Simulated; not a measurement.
Computed results, one entry a study.

### LiBe (Pm-3m): relaxing the cell for a phonon run

Symmetry: Pm-3m, No. 221, cubic system. Conventional cell: a = 2.802 Å, b = 2.802 Å, c = 2.802 Å, α = 90.00°, β = 90.00°, γ = 90.00°. Nearest to Li lie 8 Be at 2.43 Å. Nearest to Be lie 8 Li at 2.43 Å. Farther neighbours are not listed.

```xyz
2
Lattice="2.8020 0.0000 0.0000 0.0000 2.8020 0.0000 0.0000 0.0000 2.8020" Properties=species:S:1:pos:R:3 pbc="T T T"
Li    0.0000    0.0000    0.0000
Be    1.4010    1.4010    1.4010
```

```
method                                       : DFT PBEsol, scalar-relativistic, plane waves, PAW; PAW set soft_1
program                                      : unnamed code
settings of one run                          : cutoff 420 eV, 16×16×16 k-mesh, Methfessel-Paxton occupations, smearing width 0.2 eV, PAW set soft 1
cost                                         : 3 runs, 4.5 s in all on 4 threads of Arm Neoverse V1, shared host (the runs of this entry)
notes                                        : The runs are without spin polarisation, although the cell has an odd electron count. The PAW files were made for PBE and serve the other functionals too.
space group after relaxation (within 0.01 Å) : Pm-3m
lattice constant a                           : 2.802 Å
lattice constant b                           : 2.802 Å
lattice constant c                           : 2.802 Å
volume per atom                              : 11.0 Å³
```

The forces vanish by symmetry and the pressure is 0.000 GPa, within the tolerances set. The cell now holds 11.00 Å³/atom. The relaxation keeps the symmetry of its start, so it says nothing on stability against lower symmetry.

[Logs are printed without paths, hosts, clocks, repeated set-up lines and the standing remarks that a program may print on its own settings, such as how far it seeks lower states.]

[Hosts, paths, dates, database ids (printed as entryN), source tags and the programs' standing remarks are cut or masked in the printed files.]
